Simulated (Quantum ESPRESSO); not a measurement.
BiAu2 (Maldonite): zone-centre phonons. The structure is cubic, space group Fd-3m (No. 227). Conventional cell: a = 7.872 Å, b = 7.872 Å, c = 7.872 Å, α = 90.00°, β = 90.00°, γ = 90.00°. Bi has 12 Au at 3.26 Å and 4 Bi at 3.41 Å nearest. Nearest to Au lie 6 Au at 2.78 Å and 6 Bi at 3.26 Å. Farther neighbours are not listed. The calculation used DFT LDA, scalar-relativistic, plane waves, JTH PAW pseudopotentials in Quantum ESPRESSO 7.5, with cutoff 40 Ry, 4×4×4 k-mesh, Marzari-Vanderbilt occupations, smearing width 0.02 Ry, response threshold 1.00e-18, q point (0, 0, 0) in one of its runs. The space group after relaxation is Fd-3m, the volume per atom is 20.3 Å³ and the highest optical zone-centre mode (no LO-TO term) is 200.6 cm⁻¹. The lowest optical zone-centre mode is 12.2 cm⁻¹ and the imaginary optical modes at the zone centre (no q mesh in this session) are none. At the LDA level the optical modes of BiAu2 (Maldonite) at the zone centre run from 12 to 201 cm⁻¹. The lowest optical mode, 12.2 cm⁻¹, is so soft that its value and sign are not settled by this run. The database entry behind the starting cell is an old determination (1935). These are harmonic frequencies at zero temperature: anharmonic shifts and linewidths and thermal expansion are left out. Spin-orbit coupling is left out, which can matter for the heavy elements here. In a metal the frequencies hang on the k mesh and the smearing, most of all near Kohn anomalies.

Measured cost of this study's runs, whether or not they are used above (LDA, BiAu2, 6 atoms, k-mesh 4×4×4), on shared hosts:

| program | run | cutoff | hardware | runs | wall time |
| --- | --- | --- | --- | --- | --- |
| Quantum ESPRESSO's pw.x | SCF | 40 Ry | 4 MPI ranks of Intel Xeon Platinum 8375C at 2.90GHz (Ice Lake) | 2 | 13 to 18 s each |
| Quantum ESPRESSO's pw.x | cell relaxation | 48 Ry | 4 MPI ranks of Intel Xeon Platinum 8375C at 2.90GHz (Ice Lake) | 1 | 2.4 min |
| Quantum ESPRESSO's ph.x | phonons by linear response | 40 Ry | 4 MPI ranks of Intel Xeon Platinum 8375C at 2.90GHz (Ice Lake) | 1 | 14 min |
| Quantum ESPRESSO's dynmat.x | zone-centre modes, IR and Raman | 40 Ry | 1 thread of Intel Xeon Platinum 8375C at 2.90GHz (Ice Lake) | 2 | 0.56 to 0.57 s each |
| Quantum ESPRESSO's dynmat.x | zone-centre modes, IR and Raman (altered settings) | 40 Ry | 1 thread of Intel Xeon Platinum 8375C at 2.90GHz (Ice Lake) | 1 | 0.57 s |

Each time is that of one step. Some steps read the files of earlier runs, which need not all be listed here.

[Hosts, paths, dates, database ids (printed as entryN), source tags and the programs' standing remarks are cut or masked in the printed files.]
